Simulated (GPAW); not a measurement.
Planning a run of GPAW 26.7.0 on CaHI (P4/nmm). The input:

```python
import json
import numpy as np
from gpaw.mpi import world
from ase import Atoms
from gpaw import GPAW, PW, FermiDirac

atoms = Atoms(['Ca', 'Ca', 'H', 'H', 'I', 'I'],
    cell=[[4.0710000000, 0.0000000000, 0.0000000000],
      [0.0000000000, 4.0710000000, 0.0000000000],
      [0.0000000000, 0.0000000000, 8.9410000000]],
    scaled_positions=[[0.0000000000, 0.5000000000, 0.1600000000],
      [0.5000000000, 0.0000000000, 0.8400000000],
      [0.0000000000, 0.0000000000, 0.0000000000],
      [0.5000000000, 0.5000000000, 0.0000000000],
      [0.0000000000, 0.5000000000, 0.6750000000],
      [0.5000000000, 0.0000000000, 0.3250000000]],
    pbc=(True, True, True))
calc = GPAW(mode=PW(600),
    xc='LDA',
    kpts={'size': (6, 6, 4), 'gamma': True},
    occupations=FermiDirac(0.001),
    nbands=-9,
    convergence={'density': 1e-6, 'bands': -3},
    maxiter=100,
    txt='gs.txt')
atoms.calc = calc
res = {'energy': atoms.get_potential_energy()}
kpts = calc.get_ibz_k_points()
res['kpts'] = kpts
res['eigenvalues'] = [calc.get_eigenvalues(kpt=k) for k in range(len(kpts))]
res['n_electrons'] = calc.get_number_of_electrons()
calc.write('gs.gpw')

if world.rank == 0:
    with open('result.json', 'w') as f:
        json.dump(res, f, default=lambda x: x.tolist())
```

```sh
mpirun -n 4 gpaw python run.py
```

Question: How long will it take on 4 MPI ranks of Arm Neoverse V2, shared host, and how much memory?

It took 49 s; on shared hardware allow 25 s to 98 s. Peak host memory was 0.89 GiB.

[Paths, hosts, dates, memory and timing lines, banners, echoed tables and standing remarks are left out of the program output.]

[Logs are printed without paths, hosts, clocks, repeated set-up lines and the standing remarks that a program may print on its own settings, such as how far it seeks lower states.]

[Runs of the session that timed out or met a known fault of the program may be left out.]

[Hosts, paths, dates, database ids (printed as entryN), source tags and the programs' standing remarks are cut or masked in the printed files.]
